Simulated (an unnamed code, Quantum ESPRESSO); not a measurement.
# NdZn (Pm-3m): faulty phonon inputs

What do faulty inputs do to a phonon run on NdZn (Pm-3m)?

Main program and level: Quantum ESPRESSO 7.5; DFT PBEsol, scalar-relativistic, plane waves, PseudoDojo norm-conserving, 4f in core pseudopotentials.

## 1. The starting structure

The structure is cubic, space group Pm-3m (No. 221). The conventional cell has a = 3.615 Å, b = 3.615 Å, c = 3.615 Å, α = 90.00°, β = 90.00°, γ = 90.00°. Nearest to Nd lie 8 Zn at 3.13 Å. Zn has 8 Nd at 3.13 Å nearest. Farther neighbours are not listed.

Structure file:

```cif
data_structure
_symmetry_space_group_name_H-M 'P 1'
_symmetry_Int_Tables_number 1
_cell_length_a 3.6147
_cell_length_b 3.6147
_cell_length_c 3.6147
_cell_angle_alpha 90.000
_cell_angle_beta 90.000
_cell_angle_gamma 90.000
_cell_volume 47.23
loop_
_atom_site_label
_atom_site_type_symbol
_atom_site_fract_x
_atom_site_fract_y
_atom_site_fract_z
_atom_site_occupancy
Nd1 Nd 0.00000 0.00000 0.00000 1
Zn2 Zn 0.50000 0.50000 0.50000 1
```

## 2. Self-consistent run for the response

Perturbation theory inherits every error of the wavefunctions, so the threshold is set near the limit of the arithmetic. Occupations are smeared.

scf.in

```
&CONTROL
  calculation = 'scf'
  prefix      = 'x'
  outdir      = './tmp'
  pseudo_dir  = './pseudo'
  tprnfor     = .true.
  tstress     = .true.
/
&SYSTEM
  ibrav       = 1
  celldm(1)   = 6.83079488
  nat         = 2
  ntyp        = 2
  ecutwfc     = 76.0
  input_dft   = 'pbesol'
  occupations = 'smearing'
  smearing    = 'mv'
  degauss     = 0.02
/
&ELECTRONS
  conv_thr         = 1.0d-12
  mixing_beta      = 0.7
  electron_maxstep = 100
/
ATOMIC_SPECIES
 Nd    144.2420  Nd.upf
 Zn     65.3800  Zn.upf
ATOMIC_POSITIONS crystal
 Nd     0.000000000   0.000000000   0.000000000
 Zn     0.500000000   0.500000000   0.500000000
K_POINTS automatic
 8 8 8 0 0 0
```

Launch:

```sh
> OMP_NUM_THREADS=1 mpirun -n 4 pw.x -nk 4 -in scf.in > scf.out
```

Log:

```text
[banners, grids, parts of the stress and lines that vanish by symmetry left out]
Program PWSCF v.7.5
     IMPORTANT: XC functional enforced from input :
     Exchange-correlation= PBESOL
                           (   1   4  10   8   0   0   0)
[...]
kinetic-energy cutoff     =      76.0000  Ry
     charge density cutoff     =     304.0000  Ry
     scf convergence threshold =      1.0E-12
[...]
Exchange-correlation= PBESOL
                           (   1   4  10   8   0   0   0)
[...]
48 Sym. Ops., with inversion, found
[...]
number of k points=    35  Marzari-Vanderbilt smearing, width (Ry)=  0.0200
[...]
End of self-consistent calculation
[...]
the Fermi energy is    12.5960 ev
!    total energy              =    -494.17044562 Ry
[...]
convergence has been achieved in  12 iterations
[...]
atom    1 type  1   force =     0.00000000    0.00000000    0.00000000
     atom    2 type  2   force =     0.00000000    0.00000000    0.00000000
     Total force =     0.000000     Total SCF correction =     0.000000
[...]
total   stress  (Ry/bohr**3)                   (kbar)     P=       -1.84
[...]
XML data file, charge density, pseudopotentials, collected wavefunctions

   JOB DONE.
```

Elapsed: 13 s, on 4 MPI ranks of Arm Neoverse V1, shared host; 53 s of CPU time.

This step gave:

```
volume per atom   : 23.61 Å³
pressure          : -0.1840 GPa
gap on the k-mesh : 0 eV
```

The cell stands at -0.18 GPa, close enough for phonons.

## 3. Zone-centre response

At q = 0 one unit cell holds all displacements; symmetry groups them into irreducible representations that are solved one by one. With smeared occupations no response to a homogeneous field can be asked.

ph.in

```
phonons
&INPUTPH
  prefix       = 'x'
  outdir       = './tmp'
  fildyn       = 'g.dyn'
  tr2_ph       = 1.0d-18
  alpha_mix(1) = 0.4
  nmix_ph      = 8
/
0.000000000 0.000000000 0.000000000
```

Launch:

```sh
> OMP_NUM_THREADS=1 mpirun -n 4 ph.x -nk 4 -in ph.in > ph.out
```

Log:

```text
[banners, grids, parts of the stress and lines that vanish by symmetry left out]
[banner, memory and clock lines left out]
Program PHONON v.7.5

     ./tmp/x.save/

     IMPORTANT: XC functional enforced from input :
     Exchange-correlation= PBESOL
                           (   1   4  10   8   0   0   0)
     Any further DFT definition will be discarded
     Please, verify this is what you really want

     G-vector sticks info

     Reading collected, re-writing distributed wavefunctions in ./tmp/

     Number and degeneracy of irreps per q-point
       N         xq(1)         xq(2)         xq(3)   N irreps
       1   0.000000000   0.000000000   0.000000000       2
        3   3

     Calculation of q =    0.0000000   0.0000000   0.0000000

     phonons

     bravais-lattice index     =            1
     lattice parameter (alat)  =       6.8308  a.u.
     unit-cell volume          =     318.7232 (a.u.)^3
     number of atoms/cell      =            2
     number of atomic types    =            2
     kinetic-energy cut-off    =      76.0000  Ry
     charge density cut-off    =     304.0000  Ry
     convergence threshold     =      1.0E-18
     beta                      =       0.4000
     number of iterations used =            8
     Exchange-correlation= PBESOL
                           (   1   4  10   8   0   0   0)

     celldm(1)=    6.83079  celldm(2)=    0.00000  celldm(3)=    0.00000
     celldm(4)=    0.00000  celldm(5)=    0.00000  celldm(6)=    0.00000

     crystal axes: (cart. coord. in units of alat)
               a(1) = (  1.0000  0.0000  0.0000 )
               a(2) = (  0.0000  1.0000  0.0000 )
               a(3) = (  0.0000  0.0000  1.0000 )

     reciprocal axes: (cart. coord. in units 2 pi/alat)
               b(1) = (  1.0000  0.0000  0.0000 )
               b(2) = (  0.0000  1.0000  0.0000 )
               b(3) = (  0.0000  0.0000  1.0000 )

     Atoms inside the unit cell:

     Cartesian axes

     site n.  atom      mass           positions (alat units)
        1  Nd    144.2420   tau(    1) = (    0.00000    0.00000    0.00000  )
        2  Zn     65.3800   tau(    2) = (    0.50000    0.50000    0.50000  )

     Computing dynamical matrix for
                    q = (   0.0000000   0.0000000   0.0000000 )

     49 Sym.Ops. (with q -> -q+G )

     G cutoff =  359.2993  (  28425 G-vectors)     FFT grid: ( 40, 40, 40)

     number of k points=    35  Marzari-Vanderbilt smearing, width (Ry)=  0.0200
                       cart. coord. in units 2pi/alat
        k(    1) = (   0.0000000   0.0000000   0.0000000), wk =   0.0039062
        k(    2) = (   0.0000000   0.0000000   0.1250000), wk =   0.0234375
        k(    3) = (   0.0000000   0.0000000   0.2500000), wk =   0.0234375
        [... further k-points left out ...]

     PseudoPot. # 1 for Nd read from file:
     ./pseudo/Nd.upf
     Pseudo is Norm-conserving + core correction, Zval = 11.0
     Using radial grid of 1764 points,  7 beta functions with:
                l(1) =   0
                l(2) =   0
                l(3) =   1
                l(4) =   1
                l(5) =   2
                l(6) =   2
                l(7) =   3

     PseudoPot. # 2 for Zn read from file:
     ./pseudo/Zn.upf
     Pseudo is Norm-conserving + core correction, Zval = 20.0
     Using radial grid of 1312 points,  6 beta functions with:
                l(1) =   0
                l(2) =   0
                l(3) =   1
                l(4) =   1
                l(5) =   2
                l(6) =   2

     Mode symmetry, O_h (m-3m)  point group:

     Atomic displacements:
     There are    2 irreducible representations

     Representation     1      3 modes -  To be done

     Representation     2      3 modes -  To be done

     Alpha used in Ewald sum =   2.8000

     Representation #   1 modes #   1   2   3

     Self-consistent Calculation
      thresh= 1.000E-02 alpha_mix =  0.400 |ddv_scf|^2 =  1.704E-05
      thresh= 4.128E-04 alpha_mix =  0.400 |ddv_scf|^2 =  5.608E-07
      thresh= 7.489E-05 alpha_mix =  0.400 |ddv_scf|^2 =  4.466E-08
      thresh= 2.113E-05 alpha_mix =  0.400 |ddv_scf|^2 =  1.484E-09
      thresh= 3.853E-06 alpha_mix =  0.400 |ddv_scf|^2 =  1.801E-11
      thresh= 4.244E-07 alpha_mix =  0.400 |ddv_scf|^2 =  1.842E-12
      thresh= 1.357E-07 alpha_mix =  0.400 |ddv_scf|^2 =  3.501E-14
      thresh= 1.871E-08 alpha_mix =  0.400 |ddv_scf|^2 =  5.402E-16
      thresh= 2.324E-09 alpha_mix =  0.400 |ddv_scf|^2 =  6.653E-17
      thresh= 8.156E-10 alpha_mix =  0.400 |ddv_scf|^2 =  2.883E-19

     End of self-consistent calculation

     Convergence has been achieved

     Representation #   2 modes #   4   5   6

     Self-consistent Calculation
      thresh= 1.000E-02 alpha_mix =  0.400 |ddv_scf|^2 =  6.617E-07
      thresh= 8.134E-05 alpha_mix =  0.400 |ddv_scf|^2 =  2.493E-08
      thresh= 1.579E-05 alpha_mix =  0.400 |ddv_scf|^2 =  1.569E-09
      thresh= 3.960E-06 alpha_mix =  0.400 |ddv_scf|^2 =  6.235E-11
      thresh= 7.896E-07 alpha_mix =  0.400 |ddv_scf|^2 =  9.509E-13
      thresh= 9.751E-08 alpha_mix =  0.400 |ddv_scf|^2 =  8.515E-14
      thresh= 2.918E-08 alpha_mix =  0.400 |ddv_scf|^2 =  2.605E-15
      thresh= 5.104E-09 alpha_mix =  0.400 |ddv_scf|^2 =  2.444E-17
      thresh= 4.944E-10 alpha_mix =  0.400 |ddv_scf|^2 =  2.695E-18
      thresh= 1.642E-10 alpha_mix =  0.400 |ddv_scf|^2 =  5.123E-20

     End of self-consistent calculation

     Convergence has been achieved

     Number of q in the star =    1
     List of q in the star:
          1   0.000000000   0.000000000   0.000000000

     Diagonalizing the dynamical matrix

     q = (    0.000000000   0.000000000   0.000000000 )

 **************************************************************************
     freq (    1) =      -0.709773 [THz] =     -23.675470 [cm-1]
     freq (    2) =      -0.709773 [THz] =     -23.675470 [cm-1]
     freq (    3) =      -0.709773 [THz] =     -23.675470 [cm-1]
     freq (    4) =       3.694309 [THz] =     123.228880 [cm-1]
     freq (    5) =       3.694309 [THz] =     123.228880 [cm-1]
     freq (    6) =       3.694309 [THz] =     123.228880 [cm-1]
 **************************************************************************

     Mode symmetry, O_h (m-3m)  point group:

     freq (   1-   3) =        -23.7  [cm-1]   --> T_1u G_15  G_4- I
     freq (   4-   6) =        123.2  [cm-1]   --> T_1u G_15  G_4- I
```

Elapsed: 3.7 min, on 4 MPI ranks; 15 min of CPU time.

Read from the output:

| Quantity | Value |
| --- | --- |
| largest acoustic frequency at the zone centre before the sum rule | -23.68 cm⁻¹ |
| highest optical zone-centre mode (no LO-TO term) | 123.2 cm⁻¹ |
| lowest optical zone-centre mode | 123.2 cm⁻¹ |

The acoustic modes at Γ come out as far as 23.7 cm⁻¹ from zero, where they should vanish, a sizeable error of basis and grid or of the response kernel of this functional.

## 4. Zone-centre response: a misspelt key

It starts from a fresh copy of the ground state of step 2.

ph.in

```
phonons
&INPUTPH
  prefix       = 'x'
  outdir       = './tmp'
  fildyn       = 'b.dyn'
  tr2_ph       = 1.0d-18
  alpha_mix(1) = 0.4
  nmix_ph      = 8
  tr2ph        = 1.0d-14
/
0.000000000 0.000000000 0.000000000
```

Log:

```text
[banner, memory and clock lines left out]
Program PHONON v.7.5

 %%%%%%%%%%%%%%%%%%%%%%%%%%%%%%%%%%%%%%%%%%%%%%%%%%%%%%%%%%%%%%%%%%%%%%%%%%%%%%
     Error in routine  read_namelists (1):
      bad line in namelist &inputph: "  tr2ph        = 1.0d-14" (error could be in the previous line)
 %%%%%%%%%%%%%%%%%%%%%%%%%%%%%%%%%%%%%%%%%%%%%%%%%%%%%%%%%%%%%%%%%%%%%%%%%%%%%%

     stopping ...
[abort message of the MPI launcher left out]
[abort message of the MPI launcher left out]
```

It took 0.51 s on 4 MPI ranks.

The program refused the input: “Error in routine read_namelists (1): bad line in namelist &inputph: " tr2ph = 1.0d-14" (error could be in the previous line)”.

The fault: a misspelt key.

The parser knows a fixed set of names; the spelling has to be mended.

## 5. Self-consistent run for the response: a ground state far from converged

Edit scf.in of step 2 so:

```diff
@@ -20,5 +20,5 @@
 &ELECTRONS
-  conv_thr         = 1.0d-12
+  conv_thr         = 0.001
   mixing_beta      = 0.7
-  electron_maxstep = 100
+  electron_maxstep = 60
 /
```

Launch:

```sh
> OMP_NUM_THREADS=1 mpirun -n 4 pw.x -nk 4 -in scf.in > scf.out
```

Log:

```text
[banners, grids, parts of the stress and lines that vanish by symmetry left out]
[banner, memory and clock lines left out]
Program PWSCF v.7.5

[...]
Exchange-correlation= PBESOL
                           (   1   4  10   8   0   0   0)
[...]
kinetic-energy cutoff     =      76.0000  Ry
     charge density cutoff     =     304.0000  Ry
     scf convergence threshold =      1.0E-03
[...]
Exchange-correlation= PBESOL
                           (   1   4  10   8   0   0   0)
[...]
48 Sym. Ops., with inversion, found
[...]
number of k points=    35  Marzari-Vanderbilt smearing, width (Ry)=  0.0200
[...]
End of self-consistent calculation
[...]
the Fermi energy is    12.5936 ev
!    total energy              =    -494.17000139 Ry
[...]
convergence has been achieved in   3 iterations
[...]
atom    1 type  1   force =     0.00000000    0.00000000    0.00000000
     atom    2 type  2   force =     0.00000000    0.00000000    0.00000000
     Total force =     0.000000     Total SCF correction =     0.000000
[...]
total   stress  (Ry/bohr**3)                   (kbar)     P=      112.44
[...]
XML data file, charge density, pseudopotentials, collected wavefunctions
```

Elapsed: 5.5 s, on 4 MPI ranks; 22 s of CPU time.

The run ended normally, but on settings that are not sound.

The fault: a ground state far from converged; the pressure is 11.24 GPa against -0.1840 GPa in the sound run.

Errors of the wavefunctions pass into the response; the ground state has to be converged as tightly as in the sound run.

## 6. Linear response at Γ: a ground state far from converged

The response is run on the faulty ground state of the step before.

It starts from a fresh copy of the ground state of step 5.

Edit ph.in of step 4 so:

```diff
@@ -8,3 +8,3 @@
   nmix_ph      = 8
-  tr2ph        = 1.0d-14
+  niter_ph     = 50
 /
```

Launch:

```sh
> OMP_NUM_THREADS=1 mpirun -n 4 ph.x -nk 4 -in ph.in > ph.out
```

Log:

```text
[banners, grids, parts of the stress and lines that vanish by symmetry left out]
[banner, memory and clock lines left out]
Program PHONON v.7.5

[...]
Exchange-correlation= PBESOL
                           (   1   4  10   8   0   0   0)
[...]
kinetic-energy cut-off    =      76.0000  Ry
     charge density cut-off    =     304.0000  Ry
     convergence threshold     =      1.0E-18
[...]
Exchange-correlation= PBESOL
                           (   1   4  10   8   0   0   0)
[...]
q = (   0.0000000   0.0000000   0.0000000 )
     49 Sym.Ops. (with q -> -q+G )
     G cutoff =  359.2993  (  28425 G-vectors)     FFT grid: ( 40, 40, 40)
     number of k points=    35  Marzari-Vanderbilt smearing, width (Ry)=  0.0200
[...]
Mode symmetry, O_h (m-3m)  point group:
[...]
Representation #   1 modes #   1   2   3
[...]
End of self-consistent calculation
     Convergence has been achieved
     Representation #   2 modes #   4   5   6
[...]
End of self-consistent calculation
     Convergence has been achieved
[...]
q = (    0.000000000   0.000000000   0.000000000 )
[...]
freq (    1) =       1.655418 [THz] =      55.218811 [cm-1]
     freq (    2) =       1.655418 [THz] =      55.218811 [cm-1]
     freq (    3) =       1.655418 [THz] =      55.218811 [cm-1]
     freq (    4) =      19.426201 [THz] =     647.988325 [cm-1]
     freq (    5) =      19.426201 [THz] =     647.988325 [cm-1]
     freq (    6) =      19.426201 [THz] =     647.988325 [cm-1]
[...]
Mode symmetry, O_h (m-3m)  point group:
     freq (   1-   3) =         55.2  [cm-1]   --> T_1u G_15  G_4- I
     freq (   4-   6) =        648.0  [cm-1]   --> T_1u G_15  G_4- I
```

Wall time 3.7 min (4 MPI ranks); 15 min of CPU time.

The run ended normally, but on settings that are not sound.

The fault: a ground state far from converged; the modes run from 55 to 648 cm⁻¹, where the sound run has -24 to 123 cm⁻¹.

Errors of the wavefunctions pass into the response; the ground state has to be converged as tightly as in the sound run.

## 7. Summary of results

| Item | Value |
| --- | --- |
| A misspelt key (ph.x) | refused: Error in routine read_namelists (1): bad line in namelist &inputph: " tr2ph = 1.0d-14" (error could be in the previous line) |
| A ground state far from converged (pw.x) | ran to the end; the pressure is 11.24 GPa against -0.1840 GPa in the sound run |
| A ground state far from converged (ph.x) | ran to the end; the modes run from 55 to 648 cm⁻¹, where the sound run has -24 to 123 cm⁻¹ |

**Reading.** An error message ends the chain for a misspelt key. It runs on without an error for a ground state far from converged; there the results, not the exit status, have to be read.

[Host names and launcher messages were left out of these logs when they were recorded.]

[Logs are printed without paths, hosts, clocks, repeated set-up lines and the standing remarks that a program may print on its own settings, such as how far it seeks lower states.]

[Hosts, paths, dates, database ids (printed as entryN), source tags and the programs' standing remarks are cut or masked in the printed files.]
